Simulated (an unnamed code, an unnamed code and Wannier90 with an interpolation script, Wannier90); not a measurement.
# PbF2 (Aea2): what limits a Wannier interpolation of GW, part 2 of 2

Aim: vary the Wannier model and the GW settings for PbF2 (Aea2) and see what the interpolated bands lose.

Wannier90 4.0.3; maximally localised Wannier functions from the overlaps of LDA states (plane waves, PAW). Known limits of the many-body steps: not at the basis limit; no spin-orbit coupling; coarse k mesh.

So far. Step 2 (Wannier model on 8×8×8, by Wannier90): Near the gap the model misses directly solved bands by 0.6 meV r.m.s. and by 10 meV at most in the window tested. This tests the starting bands, not the corrections carried with them. Step 3 (Wannier model on 8×8×8, by the program's own minimiser): Near the gap the model misses directly solved bands by 0.6 meV r.m.s. and by 10 meV at most in the window tested. This tests the starting bands, not the corrections carried with them.

## (5) A faulty Wannier input

The input, w.win:

```
num_iter = 1200
conv_tol = 1.0e-8
conv_window = 5
dis_num_iter = 4000
dis_conv_tol = 1.0e-8
dis_mix_ratio = 0.7
write_hr = true
use_ws_distance = false
num_print_cycles = 50
! dft wannier90 interface
! projections by site (counted from 0) and shell: 2 2P, 3 2P, 4 2P, 5 2P, 0 6P, 1 6P
! states of the run's bands (counted from 1): 1-36
num_bands = 36
num_wann  = 18
dis_win_min = 0.32
dis_win_max = 13.95
dis_froz_min = 0.32
dis_froz_max = 13.45
guiding_centres = true

begin unit_cell_cart
Ang
                 6.024056                      0.0                      0.0
                      0.0                  3.00205                 3.011285
                      0.0                 -3.00205                 3.011285
end unit_cell_cart

begin atoms_frac
Pb                       0.5                 0.977479                 0.977479
Pb                       0.0                 0.477479                 0.477479
F                   0.764773                 0.973608                 0.458666
F                   0.235227                 0.458666                 0.973608
F                   0.735227                 0.473608                 0.958666
F                   0.264773                 0.958666                 0.473608
end atoms_frac

mp_grid = 4 4 4

[... the mesh's points ...]
```

Started as:

```bash
$ OMP_NUM_THREADS=1 mpirun -n 8 wannier90.x w > wannier90.x.log
```

Numbers of over 12 decimals in the logs are rounded to 6 here.

The program printed:

```text
[banner, memory and clock lines left out]
TEM
                                    ------

                              Lattice Vectors (Ang)
                    a_1     6.024056   0.000000   0.000000
                    a_2     0.000000   3.002050   3.011285
                    a_3     0.000000  -3.002050   3.011285

                   Unit Cell Volume:     108.91527  (Ang^3)

                        Reciprocal-Space Vectors (Ang^-1)
                    b_1     1.043016   0.000000  -0.000000
                    b_2    -0.000000   1.046482   1.043273
                    b_3     0.000000  -1.046482   1.043273

 *----------------------------------------------------------------------------*
 |   Site       Fractional Coordinate          Cartesian Coordinate (Ang)     |
 +----------------------------------------------------------------------------+
 | pb   1   0.50000   0.97748   0.97748   |    3.01203  -0.00000   5.88694    |
 | pb   2   0.00000   0.47748   0.47748   |    0.00000   0.00000   2.87565    |
 | f    1   0.76477   0.97361   0.45867   |    4.60704   1.54588   4.31299    |
 | f    2   0.23523   0.45867   0.97361   |    1.41702  -1.54588   4.31299    |
 | f    3   0.73523   0.47361   0.95867   |    4.42905  -1.45617   4.31299    |
 | f    4   0.26477   0.95867   0.47361   |    1.59501   1.45617   4.31299    |
 *----------------------------------------------------------------------------*
                                ------------
                                K-POINT GRID
                                ------------

             Grid size =  4 x  4 x  4      Total points =   64

 *---------------------------------- MAIN ------------------------------------*
 |  Number of Wannier Functions               :                18             |
[...]
|             2        -0.260754    0.000000    0.000000     7.353740        |
 |             3         0.000000   -0.261621    0.260818     3.652549        |
[...]
|             7         0.000000    0.000000    0.521637     0.011253        |
 |             8         0.000000    0.000000   -0.521637     0.011253        |
[...]
|                           b_k Directions (Ang^-1)                          |
 |                           -----------------------                          |
 |            No.           x           y           z                         |
 |            ---        --------------------------------                     |
 |             1         0.260754    0.000000    0.000000                     |
 |             2         0.000000   -0.261621    0.260818                     |
 |             3         0.000000    0.261621    0.260818                     |
 |             4         0.000000    0.000000    0.521637                     |
[...]
Starting a new Wannier90 calculation ...

 Reading overlaps from w.mmn    : dft wannier90 interface

 Reading projections from w.amn : dft wannier90 interface

 *------------------------------- DISENTANGLE --------------------------------*
 +----------------------------------------------------------------------------+
 |                              Energy  Windows                               |
 |                              ---------------                               |
 |                   Outer:    0.32000  to   13.95000  (eV)                   |
 |                   Inner:    0.32000  to   13.45000  (eV)                   |
 +----------------------------------------------------------------------------+
 ERROR AT K-POINT    1 THERE ARE 19 BANDS INSIDE THE INNER WINDOW AND ONLY18 TARGET BANDS
BANDS: (eV)   0.63998    0.64472    1.65544    1.66282    1.68446    2.13426    2.15969    2.18100    2.52258    2.55342
   2.61121    3.73215    8.14501   10.41496   10.47919   10.47983   11.47926   11.51263   12.58641
 Exiting.......
 dis_windows: More states in the frozen window than target WFs
 (rank: 0)
```

The run stopped with an error.

The program's words: ERROR AT K-POINT    1 THERE ARE 19 BANDS INSIDE THE INNER WINDOW AND ONLY18 TARGET BANDS dis_windows: More states in the frozen window than target WFs thus causing the job to be terminated. The first process to do so was:

The fault put into this input: a frozen window with more states than functions.

## (6) G0W0: 4×4×4 mesh, 409 empty bands, screening to 140 eV

Now the one-shot GW correction: screening in the RPA, then the self-energy of the levels asked for.

This step: G0W0 on LDA, plane waves, PAW.

The input, input.yaml:

```yaml
crystal:
  lattice:
    - [6.024056, 0.0, 0.0]
    - [0.0, 3.00205, 3.011285]
    - [0.0, -3.00205, 3.011285]
  atoms:
    - { symbol: Pb, position: [0.5, 0.977479, 0.977479] }
    - { symbol: Pb, position: [0.0, 0.477479, 0.477479] }
    - { symbol: F, position: [0.764773, 0.973608, 0.458666] }
    - { symbol: F, position: [0.235227, 0.458666, 0.973608] }
    - { symbol: F, position: [0.735227, 0.473608, 0.958666] }
    - { symbol: F, position: [0.264773, 0.958666, 0.473608] }
kpoints:
  mp_grid: { grid: [4, 4, 4] }
hamiltonian:
  xc: lda
scf:
  occupations: { method: fixed }
gw:
  n_empty_bands: 409
  ecut_chi: 140.0
  qp_bands: [v12, c5]
  screening: { model: contour_deformation }
```

Started as:

```bash
$ dft run input.yaml --threads 8 --pin off --max-ram 18432MiB --backend cpu --events-out ev --progress --plain --runs-dir out
```

The program printed:

```text
[...]
Crystal: 6 atoms, lattice volume = 108.915 Å³
Basis set: ecut = 420 eV, 2145 PW (Γ)
Bands: 34, of which v1, the nominal top of the filled ones, is band 28 counted from 1 (27 counted from 0)
Symmetry: 4 space group operations
[...]
k-points: 21 of 64 (time reversal used)
[...]
0    24      2.1809   -30.3846     6.3246   -22.9574  0.7115     1.0509     1.0784  root
[...]
20    30      9.7198   -10.4508    -3.4490   -15.2019  0.8163    11.0425    11.0219  root
    20    31      9.7274   -10.4713    -3.4490   -15.2240  0.8161    11.0517    11.0310  root
    20    32      9.7274   -10.4713    -3.4490   -15.2240  0.8161    11.0517    11.0310  root
    20    33     11.0936   -11.2402    -3.5109   -16.1097  0.7965    12.4821    12.4522  root
[key lines of the parts left out:]
SCF converged after 7 iterations
Free energy (F): -26382.258306 eV
Fermi energy:    3.906561 eV
```

The job ended after 11 min (8 threads; peak memory 4.5 GiB; 84 min of CPU time).

The G0W0 gap on the mesh is 6.327 eV.

## (7) G0W0: 2×2×2 mesh, 409 empty bands, screening to 140 eV

input.yaml, as its differences from that of step 6:

```diff
@@ -13,3 +13,3 @@
 kpoints:
-  mp_grid: { grid: [4, 4, 4] }
+  mp_grid: { grid: [2, 2, 2] }
 hamiltonian:
```

The program printed:

```text
[...]
Crystal: 6 atoms, lattice volume = 108.915 Å³
Basis set: ecut = 420 eV, 2145 PW (Γ)
Bands: 34, of which v1, the nominal top of the filled ones, is band 28 counted from 1 (27 counted from 0)
Symmetry: 4 space group operations
[...]
k-points: 6 of 8
[...]
0    24      2.1806   -30.3688     6.3338   -22.9506  0.7096     1.0689     1.0963  root
[...]
5    30      9.7207   -10.2994    -3.6215   -15.2000  0.8092    11.0225    10.9997  root
     5    31      9.7283   -10.3202    -3.6213   -15.2221  0.8090    11.0318    11.0088  root
     5    32      9.7283   -10.3202    -3.6213   -15.2221  0.8090    11.0318    11.0088  root
     5    33     11.0968   -11.2546    -3.5268   -16.1126  0.7951    12.4572    12.4280  root
[key lines of the parts left out:]
SCF converged after 7 iterations
Free energy (F): -26382.207953 eV
Fermi energy:    3.915501 eV
```

Wall time 26 s (8 threads); peak memory 2.1 GiB; 3.2 min of CPU time.

The G0W0 gap on the mesh is 6.319 eV.

## (8) G0W0: 4×4×4 mesh, 190 empty bands, screening to 84 eV

input.yaml, as its differences from that of step 7:

```diff
@@ -13,3 +13,3 @@
 kpoints:
-  mp_grid: { grid: [2, 2, 2] }
+  mp_grid: { grid: [4, 4, 4] }
 hamiltonian:
@@ -19,4 +19,4 @@
 gw:
-  n_empty_bands: 409
-  ecut_chi: 140.0
+  n_empty_bands: 190
+  ecut_chi: 84
   qp_bands: [v12, c5]
```

The program printed:

```text
[...]
Crystal: 6 atoms, lattice volume = 108.915 Å³
Basis set: ecut = 420 eV, 2145 PW (Γ)
Bands: 34, of which v1, the nominal top of the filled ones, is band 28 counted from 1 (27 counted from 0)
Symmetry: 4 space group operations
[...]
k-points: 21 of 64 (time reversal used)
[...]
0    24      2.1809   -30.3846     6.4062   -22.9574  0.7153     1.1365     1.1600  root
[...]
20    30      9.7198   -10.4508    -3.3113   -15.2019  0.8175    11.1857    11.1595  root
    20    31      9.7274   -10.4713    -3.3112   -15.2240  0.8173    11.1950    11.1687  root
    20    32      9.7274   -10.4713    -3.3112   -15.2240  0.8173    11.1950    11.1687  root
    20    33     11.0936   -11.2402    -3.3700   -16.1097  0.7980    12.6312    12.5931  root
[key lines of the parts left out:]
SCF converged after 7 iterations
Free energy (F): -26382.258306 eV
Fermi energy:    3.906561 eV
```

It took 1.9 min on 8 threads; peak memory 1.7 GiB; 14 min of CPU time.

The G0W0 gap on the mesh is 6.264 eV.

## (9) G0W0: 4×4×4 mesh, 409 empty bands, screening to 140 eV, plasmon pole

input.yaml, as its differences from that of step 8:

```diff
@@ -19,5 +19,5 @@
 gw:
-  n_empty_bands: 190
-  ecut_chi: 84
+  n_empty_bands: 409
+  ecut_chi: 140.0
   qp_bands: [v12, c5]
-  screening: { model: contour_deformation }
+  screening: { model: godby_needs }
```

The program printed:

```text
[...]
Crystal: 6 atoms, lattice volume = 108.915 Å³
Basis set: ecut = 420 eV, 2145 PW (Γ)
Bands: 34, of which v1, the nominal top of the filled ones, is band 28 counted from 1 (27 counted from 0)
Symmetry: 4 space group operations
[...]
k-points: 21 of 64 (time reversal used)
[...]
0    24      2.1809   -30.3846     6.2934   -22.9574  0.7534     1.0349     1.0472  root
[...]
20    30      9.7198   -10.4508    -3.3631   -15.2019  0.8399    11.1166    11.1079  root
    20    31      9.7274   -10.4713    -3.3627   -15.2240  0.8397    11.1261    11.1173  root
    20    32      9.7274   -10.4713    -3.3627   -15.2240  0.8397    11.1261    11.1173  root
    20    33     11.0936   -11.2402    -3.3803   -16.1097  0.8279    12.5946    12.5828  root
[key lines of the parts left out:]
SCF converged after 7 iterations
Free energy (F): -26382.258306 eV
Fermi energy:    3.906561 eV
```

The job ended after 18 min (8 threads; peak memory 4.5 GiB; 2.3 h of CPU time).

The G0W0 gap on the mesh is 6.319 eV.

## (10) Interpolated results

Times are wall times on 8 threads of Arm Neoverse V2, shared host, good to a factor of about two.

```
GW mesh  empty bands  cutoff (eV)            frequency  gap on mesh (eV)  gap over zone (eV)  direct gap (eV)  valence width (eV)  GW time
  4×4×4          409          140  contour deformation             6.327               6.327            6.467               3.644   11 min
  2×2×2          409          140  contour deformation             6.319               6.189            6.443               3.899     26 s
  4×4×4          190           84  contour deformation             6.264               6.264            6.409               3.742  1.9 min
  4×4×4          409          140         plasmon pole             6.319               6.319            6.461               3.851   18 min
```

## (11) What came out

```yaml
4x4x4_mesh_409_empty_bands_screening_to_140_ev: 6.33 eV
2x2x2_mesh_409_empty_bands_screening_to_140_ev: 6.19 eV
4x4x4_mesh_190_empty_bands_screening_to_84_ev: 6.26 eV
4x4x4_mesh_409_empty_bands_screening_to_140_ev_plasmon_pole: 6.32 eV
```

What this shows: The largest change, −0.14 eV in the gap over the zone, comes with 2×2×2 mesh, 409 empty bands, screening to 140 eV. The first run is a reference, not a converged one, and where a row moves several settings no single cause can be named. Rows on another GW mesh add that mesh's corrections to the bands of the one model. The program's own minimiser ends at the same spread as the first model, 28.0 Å², from the same trial orbitals; this need not be the lowest minimum. Coarser Wannier mesh (4×4×4): the miss near the gap goes from under 1 (the model on 8×8×8) to 7 meV and the total spread from 28.0 to 26.5 Å². With 2×2×2 mesh, 409 empty bands, screening to 140 eV the gap over the zone moves by −0.14 eV and that on the mesh by −0.01 eV. With 4×4×4 mesh, 190 empty bands, screening to 84 eV the gap over the zone moves by −0.06 eV and that on the mesh by −0.06 eV. With 4×4×4 mesh, 409 empty bands, screening to 140 eV, plasmon pole the gap over the zone moves by −0.01 eV and that on the mesh by −0.01 eV. Gaps over the zone and on the mesh differ where an edge lies off the mesh, or where a GW run starts from another density: the starting gap over the zone is 4.238 eV, on the GW meshes it is 4.238 eV and 4.230 eV. Where an edge is built on 6p states of lead, bismuth or thallium, scalar-relativistic gaps usually stand too wide, by a few tenths to over one eV. The many-body steps are scalar-relativistic: spin-orbit coupling is not in them.

[Paths, hosts, dates, memory and timing lines, banners, echoed tables and standing remarks are left out of the program output.]

[Logs are printed without paths, hosts, clocks, repeated set-up lines and the standing remarks that a program may print on its own settings, such as how far it seeks lower states.]

[Runs of the session that timed out or met a known fault of the program may be left out.]

[Hosts, paths, dates, database ids (printed as entryN), source tags and the programs' standing remarks are cut or masked in the printed files.]
